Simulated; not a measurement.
**Charge state +1 of V_C (site 1) in SiC (P6_3mc)**

One charge state (+1) of a vacancy in SiC (P6_3mc), run in a cell of 108 host atoms with 1 C taken out.

Program: an electronic-structure code. Level of theory: plane-wave PAW DFT, r2SCAN; relaxation and single points of a defect supercell at fixed charge in a uniform background. Results are calculated unless marked as measured.

### 1. Starting point

The cell holds 107 atoms: 54 Si and 53 C. Cell: a = 8.959 Å, b = 8.959 Å, c = 14.655 Å, α = 90.0°, β = 90.0°, γ = 120.0°. It derives from SiC (space group P6_3mc). Nearest the centre at fractional (0.556, 0.444, 0.542): Si88 at 1.83 Å, Si53 at 1.83 Å, Si100 at 1.83 Å, Si51 at 1.83 Å, C47 at 2.99 Å, C94 at 2.99 Å, C11 at 2.99 Å, C106 at 2.99 Å. The cell carries charge +1.

Screening for the image-charge correction: ε∞ = (7.09, 7.09, 7.35), ε0 = (10.43, 10.43, 10.95), computed on the host (DFPT, PBEsol, on the r2SCAN cell), and a cell off the functional's own equilibrium shifts the ionic part.

The relaxed host is scaled by −3.0 % along all axes; the dielectric constants are those of the unstrained host.

The cell's shortest repeat is 9.0 Å.

Spin is on, and the cell's moment is fixed at 1 μB.

### 2. Geometry, r2SCAN

Each atom starts 0.05 Å or so off its site in a random direction: a symmetric start keeps its symmetry, and would miss off-centre moves and Jahn–Teller distortions. Forces are taken at one point at (¼, ¼, ¼). The cell holds 1 electron fewer than the neutral one, with a uniform background that keeps it neutral on the whole. The electron count is odd, so at least one spin is unpaired; this run locks the moment at 1 μB.

The input, qp1_M1.relax/input.yaml:

```yaml
crystal:
  lattice:
    - [2.98630503, 0.0, 0.0]
    - [-1.49315251, 2.58621602, 0.0]
    - [0.0, 0.0, 14.65462847]
  atoms:
    - { symbol: Si, position: [0.33333333, 0.66666667, 0.8329854] }
    - { symbol: Si, position: [0.66666667, 0.33333333, 0.3329854] }
    - { symbol: Si, position: [0.66666667, 0.33333333, 0.66650102] }
    - { symbol: Si, position: [0.33333333, 0.66666667, 0.16650102] }
    - { symbol: Si, position: [0.0, 0.0, 0.49972248] }
    - { symbol: Si, position: [0.0, 0.0, 0.99972248] }
    - { symbol: C, position: [0.0, 0.0, 0.87436694] }
    - { symbol: C, position: [0.0, 0.0, 0.37436694] }
    - { symbol: C, position: [0.33333333, 0.66666667, 0.70799668] }
    - { symbol: C, position: [0.66666667, 0.33333333, 0.20799668] }
    - { symbol: C, position: [0.66666667, 0.33333333, 0.54152848] }
    - { symbol: C, position: [0.33333333, 0.66666667, 0.04152848] }
  supercell: [3, 3, 1]
  defects: [{ vacancy: 58 }]
total_charge: 1
basis:
  ecutwfc: 500
  xc_grid: 2
hamiltonian:
  xc: r2scan
  pseudopotentials: { kind: paw, paw: { folder: soft_1 } }
kpoints:
  mp_grid: { grid: [1, 1, 1], shift: [0.25, 0.25, 0.25] }
magnetization:
  spin_polarized: true
  initial_magnetization: 1
  spin_locking: { lock_magnetization: hard }
scf:
  occupations: { method: fixed }
  max_iter: 100
output:
  forces: true
  charged_corrections:
    epsilon: [7.09, 7.09, 7.35]
    static_epsilon: [10.43, 10.43, 10.95]
relax:
  f_tol: 0.02
  max_steps: 80
  random_displacement: { amplitude: 0.05, seed: 5889 }
checkpoint:
  write: "../qp1_M1.relax.run"
  compress: false
  write_wavefunctions: true
  write_every: 100000
```

Launch:

```
> dft run input.yaml --threads 8 --pin off --max-ram 15073MiB --backend cpu --events-out ev --progress --plain --runs-dir out
```

Numbers of over 12 decimals in the logs are rounded to 6 here.

The program printed:

```text
[... repeated set-up lines and file paths are left out, and long positions are rounded to six places ...]
Warning: This run holds its total moment fixed (magnetization.spin_locking.lock_magnetization: hard) and mixes its density by anderson or broyden (scf.mixing.algorithm, typed or taken by auto). [...]
Engine: dft, aarch64-unknown-linux-gnu
Pseudopotentials: kind: paw
Pseudopotential: Si, paw, valence charge 4, recommended cutoff 500 eV (meta_gga), soft_1/Si.paw
Pseudopotential: C, paw, valence charge 4, recommended cutoff 500 eV (meta_gga), soft_1/C.paw
Functional definition: r2SCAN
  parameter k0 = 0.174
  parameter k1 = 0.065
  parameter a1 = 4.9479
  exchange = r2scan_x(k0 = k0, k1 = k1, a1 = a1)
  correlation = r2scan_c
Crystal: 107 atoms, lattice volume = 1018.630 Å³
Basis set: ecut = 500 eV, 25889 PW (Γ), exchange–correlation on 144×144×216 points (8 copies of the dense FFT grid, shifted against one another)
Bands: 321, of which v1, the nominal top of the filled ones, is band 214 counted from 1 (213 counted from 0)
Symmetry: 1 space group operations
k-points: 1
Non-local potential: Si, projectors of the file, l = 0: 2, l = 1: 2, l = 2: 1
Non-local potential: C, projectors of the file, l = 0: 2, l = 1: 2, l = 2: 1
PAW form: soft (Blöchl's): semilocal exchange-correlation on the pseudo side does not see the compensation charge
PAW frozen core: Si, regenerated for the run's functional (the file was generated under x = pbe(κ = 0.804, μ = 0.219515), c = pbe(β = 0.066725))
PAW frozen core: C, regenerated for the run's functional (the file was generated under x = pbe(κ = 0.804, μ = 0.219515), c = pbe(β = 0.066725))
PAW one-centre angular grid: Si, 302 points (default); XC on 160 Gauss nodes
PAW one-centre angular grid: C, 302 points (default); XC on 219 of its mesh's 2255 points in the sphere
Initial density: superposition of atomic densities (chi_scale 0.1, normalization cell)
Starting moments: Σ|m| = 1 μB on 107 of 107 sites
Initial wavefunctions: pseudopotential atomic-orbital guess
Functional: x = r2scan, c = r2scan; τ floored in thin density (d = 2e-4 eV/Å³)
SCF iter   1: F=—  HF=-47965.827583 eV  |F-HF|=—  |Δ(HF+E_count)|=         —  Δρ=8.15e-2 (↑8.09e-2 ↓8.15e-2)  dr2=3.26e2  dr2_τ=8.96e0  dr2_m=1.76e-2  M=1.000 μB ∫|m|=1.001 μB  β_m=1.20  ethr=3.10e-3  ⟨swp⟩=5.0  Hψ=2206  notcnv=0  defer=206
preconditioner: auto → Resta (q_TF=auto, 2.360 Å⁻¹)  ε∞=3.7  [insulator: Δε(μ)=0.155 eV  Ē_g=14.542 eV  n_scr=244 (ndim 8)  ℏωp=24.0 eV  f_vac=0.000  ε∞_Penn≈3.7]
spin=Collinear: Resta preconditioning applied to the charge; magnetization (m = ρ↑ − ρ↓) channel mixes plain (no charge-response kernel on spin).
SCF iter   2: F=—  HF=-47901.341577 eV  |F-HF|=—  |Δ(HF+E_count)|=    6.45e1  Δρ=4.74e-2 (↑4.74e-2 ↓4.74e-2)  dr2=1.07e2  dr2_τ=4.56e-1  dr2_m=1.08e-2  M=1.000 μB ∫|m|=1.111 μB  β_m=1.20  ethr=3.10e-3  ⟨swp⟩=3.0  Hψ=1105  notcnv=0  defer=210  κ⁻¹=1.0e0(r=1)
SCF iter   3: F=—  HF=-47879.282155 eV  |F-HF|=—  |Δ(HF+E_count)|=    2.21e1  Δρ=1.69e-2 (↑1.69e-2 ↓1.68e-2)  dr2=8.34e0  dr2_τ=3.97e-2  dr2_m=4.02e-3  M=1.000 μB ∫|m|=1.422 μB  β_m=1.20  ethr=3.10e-3  ⟨swp⟩=3.5  Hψ=1108  notcnv=0  defer=210  κ⁻¹=6.3e-2(r=2)
SCF iter   4: F=—  HF=-47880.080618 eV  |F-HF|=—  |Δ(HF+E_count)|=   7.98e-1  Δρ=1.10e-2 (↑1.10e-2 ↓1.10e-2)  dr2=2.79e0  dr2_τ=1.60e-2  dr2_m=7.27e-4  M=1.000 μB ∫|m|=1.283 μB  β_m=1.20  ethr=1.95e-3  ⟨swp⟩=3.5  Hψ=935  notcnv=0  defer=211  κ⁻¹=3.2e-3(r=3)
SCF iter   5: F=—  HF=-47880.603882 eV  |F-HF|=—  |Δ(HF+E_count)|=   5.23e-1  Δρ=1.43e-3 (↑1.32e-3 ↓1.43e-3)  dr2=8.75e-2  dr2_τ=5.33e-4  dr2_m=1.75e-3  M=1.000 μB ∫|m|=1.280 μB  β_m=1.20  ethr=6.53e-4  ⟨swp⟩=4.0  Hψ=878  notcnv=0  defer=211  κ⁻¹=1.4e-4(r=4)
SCF iter   6: F=—  HF=-47880.611096 eV  |F-HF|=—  |Δ(HF+E_count)|=   7.21e-3  Δρ=8.21e-4 (↑8.14e-4 ↓8.21e-4)  dr2=2.37e-2  dr2_τ=1.42e-4  dr2_m=1.01e-4  M=1.000 μB ∫|m|=1.181 μB  β_m=1.20  ethr=2.05e-5  ⟨swp⟩=3.0  Hψ=879  notcnv=0  defer=211  κ⁻¹=1.2e-4(r=5)
SCF iter   7: F=—  HF=-47880.614069 eV  |F-HF|=—  |Δ(HF+E_count)|=   2.97e-3  Δρ=4.17e-4 (↑4.17e-4 ↓4.01e-4)  dr2=3.56e-3  dr2_τ=3.09e-5  dr2_m=6.19e-5  M=1.000 μB ∫|m|=1.189 μB  β_m=1.20  ethr=5.54e-6  ⟨swp⟩=3.0  Hψ=771  notcnv=0  defer=211  κ⁻¹=8.9e-6(r=6)
SCF iter   8: F=—  HF=-47880.615358 eV  |F-HF|=—  |Δ(HF+E_count)|=   1.29e-3  Δρ=2.45e-4 (↑2.45e-4 ↓2.43e-4)  dr2=1.26e-3  dr2_τ=9.62e-6  dr2_m=1.04e-5  M=1.000 μB ∫|m|=1.175 μB  β_m=1.20  ethr=8.33e-7  ⟨swp⟩=2.0  Hψ=867  notcnv=0  defer=211  κ⁻¹=3.5e-6(r=7)
SCF iter   9: F=—  HF=-47880.615872 eV  |F-HF|=—  |Δ(HF+E_count)|=   5.14e-4  Δρ=6.92e-5 (↑6.92e-5 ↓6.66e-5)  dr2=1.50e-4  dr2_τ=8.62e-7  dr2_m=3.54e-6  M=1.000 μB ∫|m|=1.176 μB  β_m=1.20  ethr=2.94e-7  ⟨swp⟩=2.5  Hψ=873  notcnv=0  defer=211  κ⁻¹=5.4e-7(r=8)
SCF iter  10: F=—  HF=-47880.615915 eV  |F-HF|=—  |Δ(HF+E_count)|=   4.24e-5  Δρ=2.98e-5 (↑2.54e-5 ↓2.98e-5)  dr2=3.13e-5  dr2_τ=8.84e-8  dr2_m=5.51e-7  M=1.000 μB ∫|m|=1.175 μB  β_m=1.20  ethr=3.51e-8  ⟨swp⟩=2.5  Hψ=815  notcnv=0  defer=211  κ⁻¹=2.5e-7(r=8)
SCF iter  11: F=—  HF=-47880.615920 eV  |F-HF|=—  |Δ(HF+E_count)|=   5.17e-6  Δρ=1.30e-5 (↑1.19e-5 ↓1.30e-5)  dr2=4.28e-6  dr2_τ=3.04e-8  dr2_m=4.26e-7  M=1.000 μB ∫|m|=1.175 μB  β_m=1.20  ethr=2.34e-9  ⟨swp⟩=4.5  Hψ=1826  notcnv=0  κ⁻¹=1.0e-6(r=8)
SCF iter  12: F=—  HF=-47880.615925 eV  |F-HF|=—  |Δ(HF+E_count)|=   4.84e-6  Δρ=9.39e-6 (↑9.39e-6 ↓7.08e-6)  dr2=2.54e-6  dr2_τ=9.40e-9  dr2_m=1.94e-7  M=1.000 μB ∫|m|=1.175 μB  β_m=1.20  ethr=1.00e-9  ⟨swp⟩=4.5  Hψ=1815  notcnv=0  κ⁻¹=2.7e-7(r=8)
SCF iter  13: F=—  HF=-47880.615927 eV  |F-HF|=—  |Δ(HF+E_count)|=   1.94e-6  Δρ=7.44e-6 (↑7.44e-6 ↓5.05e-6)  dr2=1.61e-6  dr2_τ=4.91e-9  dr2_m=7.29e-8  M=1.000 μB ∫|m|=1.175 μB  β_m=1.20  ethr=5.94e-10  ⟨swp⟩=4.0  Hψ=1759  notcnv=0  κ⁻¹=3.4e-6(r=8)
SCF iter  14: F=-47880.615927 eV  HF=-47880.615927 eV  |F-HF|=1.14e-7  |Δ(HF+E_count)|=   6.07e-7  Δρ=4.19e-6 (↑4.19e-6 ↓3.62e-6)  dr2=5.51e-7  dr2_τ=2.51e-9  dr2_m=1.12e-8  M=1.000 μB ∫|m|=1.175 μB  ethr=3.78e-10  ⟨swp⟩=4.0  Hψ=1549  notcnv=0
SCF 1 converged in 14 iterations: F = -47880.615927 eV  dr2 = 5.51e-7
  greatest PAW one-centre occupation: 0.682 electrons in one spin orbital (limit 2), on the C atom at site 55 (counted from 0), in its partial waves of l = 0
relax step   1: F+E_penalty+E_count = -47880.61592704 eV  Δ(F+E_penalty+E_count) = +0.000e0 eV  max|allowed force component| = 2.642e0 eV/Å  Δτ_max = 0.0000 Å  (14 SCF iters, dr2 threshold 1.00e-5 eV, accepted)
[... the SCF cycles and remarks between the steps are left out from here to the last step ...]
[...]
SCF iter   4: F=—  HF=-47885.054821 eV  |F-HF|=—  |Δ(HF+E_count)|=   1.14e-5  Δρ=5.01e-5 (↑3.40e-5 ↓5.01e-5)  dr2=5.29e-5  dr2_τ=1.61e-7  dr2_m=2.46e-6  M=1.000 μB ∫|m|=1.190 μB  β_m=1.20  ethr=7.80e-8  ⟨swp⟩=2.0  Hψ=760  notcnv=0  defer=207  κ⁻¹=1.8e-2(r=3)
SCF iter   5: F=—  HF=-47885.055022 eV  |F-HF|=—  |Δ(HF+E_count)|=   2.01e-4  Δρ=1.51e-5 (↑1.51e-5 ↓1.49e-5)  dr2=8.37e-6  dr2_τ=3.50e-8  dr2_m=8.55e-8  M=1.000 μB ∫|m|=1.190 μB  β_m=1.20  ethr=1.24e-8  ⟨swp⟩=3.0  Hψ=1071  notcnv=0  defer=200  κ⁻¹=1.6e-3(r=4)
SCF iter   6: F=—  HF=-47885.055023 eV  |F-HF|=—  |Δ(HF+E_count)|=   1.54e-6  Δρ=7.64e-6 (↑7.46e-6 ↓7.64e-6)  dr2=1.58e-6  dr2_τ=6.13e-9  dr2_m=2.47e-8  M=1.000 μB ∫|m|=1.190 μB  β_m=1.20  ethr=1.96e-9  ⟨swp⟩=2.5  Hψ=764  notcnv=0  defer=200  κ⁻¹=5.8e-4(r=5)
SCF iter   7: F=—  HF=-47885.055024 eV  |F-HF|=—  |Δ(HF+E_count)|=   6.34e-7  Δρ=3.36e-6 (↑3.15e-6 ↓3.36e-6)  dr2=2.54e-7  dr2_τ=1.25e-9  dr2_m=6.56e-9  M=1.000 μB ∫|m|=1.190 μB  β_m=1.20  ethr=3.70e-10  ⟨swp⟩=2.0  Hψ=811  notcnv=0  defer=201  κ⁻¹=1.2e-4(r=6)
SCF iter   8: F=—  HF=-47885.055024 eV  |F-HF|=—  |Δ(HF+E_count)|=   1.58e-7  Δρ=1.38e-6 (↑1.38e-6 ↓1.29e-6)  dr2=4.91e-8  dr2_τ=3.02e-10  dr2_m=1.44e-9  M=1.000 μB ∫|m|=1.190 μB  β_m=1.20  ethr=2.34e-11  ⟨swp⟩=4.5  Hψ=1826  notcnv=0  κ⁻¹=2.2e-5(r=7)
SCF iter   9: F=-47885.055024 eV  HF=-47885.055024 eV  |F-HF|=4.47e-9  |Δ(HF+E_count)|=   2.51e-8  Δρ=5.57e-7 (↑5.53e-7 ↓5.57e-7)  dr2=9.13e-9  dr2_τ=4.66e-11  dr2_m=2.69e-10  M=1.000 μB ∫|m|=1.190 μB  ethr=1.15e-11  ⟨swp⟩=4.0  Hψ=1813  notcnv=0
SCF 7 converged in 9 iterations: F = -47885.055024 eV  dr2 = 9.13e-9
relax step   7: F+E_penalty+E_count = -47885.05502403 eV  Δ(F+E_penalty+E_count) = -1.329e-3 eV  max|allowed force component| = 1.457e-2 eV/Å  Δτ_max = 0.0093 Å  (9 SCF iters, accepted)
NSCF: frozen V_eff on 1 k-points
the band table was solved once a step of the walk had ended and its energy, with any forces and stress, was formed, with the checks that follow a solve (3364 applications of the Hamiltonian). They found nothing against the state; [...]
iter 1 solved again at ethr=2.14e-12 eV; its pass at ethr=3.10e-3 eV (dr2=9.14e-9 eV) is discarded
SCF iter   1: F=—  HF=-47885.055024 eV  |F-HF|=—  |Δ(HF+E_count)|=         —  Δρ=5.57e-7 (↑5.52e-7 ↓5.57e-7)  dr2=9.13e-9  dr2_τ=4.65e-11  dr2_m=2.68e-10  M=1.000 μB ∫|m|=1.190 μB  β_m=1.20  ethr=2.14e-12  ⟨swp⟩=3.0  Hψ=2215  notcnv=0
SCF iter   2: F=-47885.055024 eV  HF=-47885.055024 eV  |F-HF|=3.16e-9  |Δ(HF+E_count)|=   3.67e-9  Δρ=4.00e-7 (↑4.00e-7 ↓4.00e-7)  dr2=4.58e-9  dr2_τ=2.06e-11  dr2_m=2.89e-11  M=1.000 μB ∫|m|=1.190 μB  ethr=2.14e-12  ⟨swp⟩=3.0  Hψ=1079  notcnv=0
SCF 8 converged in 2 iterations: F = -47885.055024 eV  dr2 = 4.58e-9
NSCF: frozen V_eff on 1 k-points
the band table was solved once a step of the walk had ended and its energy, with any forces and stress, was formed, with the checks that follow a solve (2087 applications of the Hamiltonian). They found nothing against the state; [...]
SCF converged after 2 iterations
Stability not checked: this state was not tested for a lower state beside it, because the mixer in use, unlike msr1, does not test its closes by its own steps (another_mixer; see scf.mixing.algorithm and scf.lower_state_search)
Magnetization: 1.0000 μB (214.0000 up, 213.0000 down)
Absolute magnetization: 1.1950 μB (∫|ρ↑−ρ↓|, with the PAW one-centre terms)
Spin contamination: 0.0121 ħ² per cell (⟨S²⟩ above its minimum at these occupations)
Per-site moments (μB) at R_I (Å): [(-3.011670188994803e-5, 0.752076), (0.00112034, 0.752042), (7.416136420661263e-5, 0.751483), [... 104 left out ...]
Free energy (F): -47885.055024 eV
Harris-Foulkes:  -47885.055024 eV  (|F-HF|=3.16e-9)
Internal energy: -47885.055024 eV  (E = F + TS)
E sigma→0 (E₀):  -47885.055024 eV
Fermi energy:    11.442365 (↑ 11.442365, ↓ 10.203327) eV
--- Per-component energies (eV) ---
  E_band       = 1726.990015
  E_kinetic    = 7366.763827
  E_local      = -4891.840552  (includes V_loc(G=0)·N_el)
  E_nonlocal   = 2410.939152
  E_hartree    = 1733.894949
  E_xc         = -5509.088623
  E_vxc        = -6404.358438  (∫ρ·V_xc dr)
  E_paw        = -33393.440090  (= ΣΔE_a)
  E_vpaw       = -518.592113  (= ΣTr[D̂ρ^β])
  E_aug_tail   = 0.000765  (compensation charges beyond the density's cutoff)
  E_vtau       = 296.287464  (kinetic-family band-sum trace: ∫τ·v_τ [+ j·A + Jᵃ·Aᵃ] dr)
  E_ewald      = -15596.844049
  E_core_change = -5.440403  (= ΣΔE_core)
  E_smearing   = -0.000000  (= −TS)
  E_closure    = 0.000000  (closes the sum)
  E_deformation_potential = 19.691281  (in the stress; not in F)
  Σ components = -47885.055024   (vs F -47885.055024, Δ=0.00e0)
--- Forces (eV/Å), atoms counted from 1 ---
  atom   1  Si    -0.00053027     0.00000869    -0.00095383
  atom   2  Si     0.00392136     0.00143468    -0.00132953
  [... 8 atoms left out ...]
  atom  11  C      0.00673941     0.00830852     0.00578052
  [... 11 atoms left out ...]
  atom  23  C      0.00457907    -0.00165428     0.00182061
  [... 23 atoms left out ...]
  atom  47  C      0.00300407     0.00125912    -0.00067662
  [... 3 atoms left out ...]
  atom  51  Si    -0.00783337     0.00876558     0.00406998
  [... 1 atom left out ...]
  atom  53  Si     0.01257534     0.01121770    -0.00710016
  [... 16 atoms left out ...]
  atom  70  C      0.00328364     0.00075253    -0.00269427
  [... 17 atoms left out ...]
  atom  88  Si    -0.01213220     0.00233951    -0.00432053
  [... 5 atoms left out ...]
  atom  94  C      0.00140534     0.00053860    -0.00032061
  [... 5 atoms left out ...]
  atom 100  Si    -0.00993046    -0.01450519     0.00746762
  [... 5 atoms left out ...]
  atom 106  C      0.00030932    -0.00567557    -0.00070645
  [... 1 atom left out ...]
  max |Σ_I F_I| component: 7.45e-3 eV/Å
--- Charged-cell corrections in eV (Makov–Payne, q = +1.000 e, ε = [10.430, 10.430, 10.950]) ---
  F (periodic)     = -47885.055024  (uncorrected; the corrections below are reported, never added to it)
  E_corr1          = +0.171673  (monopole, q²α_M/2ε̄L, of the cell on which ε is isotropic)
  F Makov-Payne    = -47884.883351  (F + E_corr1; no measured alignment; for a localised charge, not one spread in a band: unchecked)
  no potential alignment in this run, which stands beside a crystal: run the host's input off dft write-host-input, and read the two finished runs by dft place-levels (neither reads a slab, a wire or a sheet, whose cell leaves a vacuum)
--- Band table (eV) ---
  k-point 0 ↑: bands = ["-6.0130", "-5.6983", "-5.5109", "-5.4632", [... 313 left out ...] "19.9002", "19.9405", "19.9705", "19.9878"]
  k-point 0 ↓: bands = ["-5.9994", "-5.6913", "-5.5041", "-5.4432", [... 313 left out ...] "19.9133", "19.9533", "19.9853", "19.9989"]
--- Relaxed structure (7 steps of the walk, 6 accepted, 0 SCFs on fresh bases) ---
  F+E_penalty+E_count = -47885.05502403 eV   max|allowed force component| = 1.457e-2 eV/Å
  atoms:
    - { symbol: Si, position: [0.112103, 0.222951, 0.832908] }
    - { symbol: Si, position: [0.219605, 0.108923, 0.332080] }
    [... 8 atoms left out ...]
    - { symbol: C, position: [0.219705, 0.107636, 0.541174] }
    [... 11 atoms left out ...]
    - { symbol: C, position: [0.226155, 0.443661, 0.541258] }
    [... 23 atoms left out ...]
    - { symbol: C, position: [0.552328, 0.110312, 0.541706] }
    [... 3 atoms left out ...]
    - { symbol: Si, position: [0.563772, 0.456099, 0.663240] }
    [... 1 atom left out ...]
    - { symbol: Si, position: [0.331429, 0.325059, 0.497398] }
    [... 16 atoms left out ...]
    - { symbol: C, position: [0.554322, 0.778177, 0.542361] }
    [... 17 atoms left out ...]
    - { symbol: Si, position: [0.658167, 0.329870, 0.498919] }
    [... 5 atoms left out ...]
    - { symbol: C, position: [0.882528, 0.444700, 0.541648] }
    [... 5 atoms left out ...]
    - { symbol: Si, position: [0.669271, 0.668623, 0.505667] }
    [... 5 atoms left out ...]
    - { symbol: C, position: [0.891606, 0.780699, 0.542427] }
    [... 1 atom left out ...]
```

Wall time 3.8 min (8 threads of Arm Neoverse V2, shared host); peak memory 4.9 GiB.

Relaxation path:

```csv
step,energy less that of the first step (eV),largest force component (eV/Å)
1,0.0000,2.6419
2,-3.2823,1.5314
3,-4.4177,0.1574
4,-4.4195,0.2825
5,-4.3755,0.4858
6,-4.4378,0.0599
7,-4.4391,0.0146
```

Relaxation step 5 was tried and not accepted.

The atoms that moved most (Å, from the sites as typed, ahead of the random displacement, the mean shift of all atoms taken out):

```csv
atom,dx,dy,dz,length
Si51,0.023,0.086,-0.045,0.100
Si100,0.016,0.010,0.090,0.092
C45,0.006,0.057,-0.069,0.090
C103,-0.010,-0.039,0.071,0.081
Si53,0.022,-0.069,-0.031,0.079
Si88,-0.059,-0.032,-0.009,0.067
C94,-0.056,-0.003,0.005,0.057
C23,0.041,-0.011,-0.001,0.042
```

The largest force component ends at 0.0146 eV/Å, within the tolerance of 0.02 eV/Å. The energy fell by 4.44 eV, counted from the randomly displaced start.

Neighbours of the ideal centre at the end:

```csv
atom,distance (Å)
Si51,1.786
Si88,1.798
Si100,1.817
Si53,1.856
C45,2.893
C103,2.921
C94,2.928
C23,2.948
C57,2.967
C91,2.972
C47,2.979
C70,2.995
C92,2.996
```

(Continued in part 2 of 2.)

[Logs are printed without paths, hosts, clocks, repeated set-up lines and the standing remarks that a program may print on its own settings, such as how far it seeks lower states.]

[Hosts, paths, dates, database ids (printed as entryN), source tags and the programs' standing remarks are cut or masked in the printed files.]

[A defect's name tells the site on which it was built; relaxed atoms can leave that site.]

[For some hosts the program warned that the k-mesh of the response run may be too coarse for force constants and the static dielectric constant; such warnings are not shown here.]
